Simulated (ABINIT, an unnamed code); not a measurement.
An input for ABINIT 10.8.3 (BaO2 (I4/mmm)):

```
acell 3*1.0 Angstrom
rprim 
  -1.900800000000 1.900800000000 3.389300000000
  1.900800000000 -1.900800000000 3.389300000000
  1.900800000000 1.900800000000 -3.389300000000
ntypat 2
znucl 56 8
natom 3
typat 1 2 2
xred 
  0.000000000000 0.000000000000 0.000000000000
  0.390700000000 0.390700000000 0.000000000000
  0.609300000000 0.609300000000 0.000000000000
pp_dirpath "pseudos"
pseudos "Ba.upf, O.upf"
ecut 36
ngkpt 6 6 6
nshiftk 1
shiftk 0 0 0
kptopt 1
chksymbreak 0
istwfk *1
occopt 1
irdwfk 1
optdriver 3
nband 56
ecuteps 4.2
inclvkb 2
awtr 1
symchi 1
indata_prefix "in"
outdata_prefix "out"
tmpdata_prefix "tmp"
```

```sh
OMP_NUM_THREADS=1 mpirun -n 4 abinit run.abi > log
```

Question: Estimate wall time and host memory on 4 MPI ranks of Intel Xeon 6975P-C (Granite Rapids), shared host.

It took 9.4 min; on shared hardware allow 4.7 min to 19 min. Peak host memory was 4.4 GiB.

[Paths, hosts, dates, memory and timing lines, banners, echoed tables and standing remarks are left out of the program output.]

[Logs are printed without paths, hosts, clocks, repeated set-up lines and the standing remarks that a program may print on its own settings, such as how far it seeks lower states.]

[Runs of the session that timed out or met a known fault of the program may be left out.]

[Hosts, paths, dates, database ids (printed as entryN), source tags and the programs' standing remarks are cut or masked in the printed files.]

[G0W0 gaps are taken among the corrected bands and points alone; a level outside them can change the order at an edge.]

[Where the unnamed code stands beside ABINIT at settings called matched, ABINIT's density can come from a denser mesh and the files from another edition; pairs whose starting gaps differed by over 0.03 eV were left out, so agreement reads better than it is.]
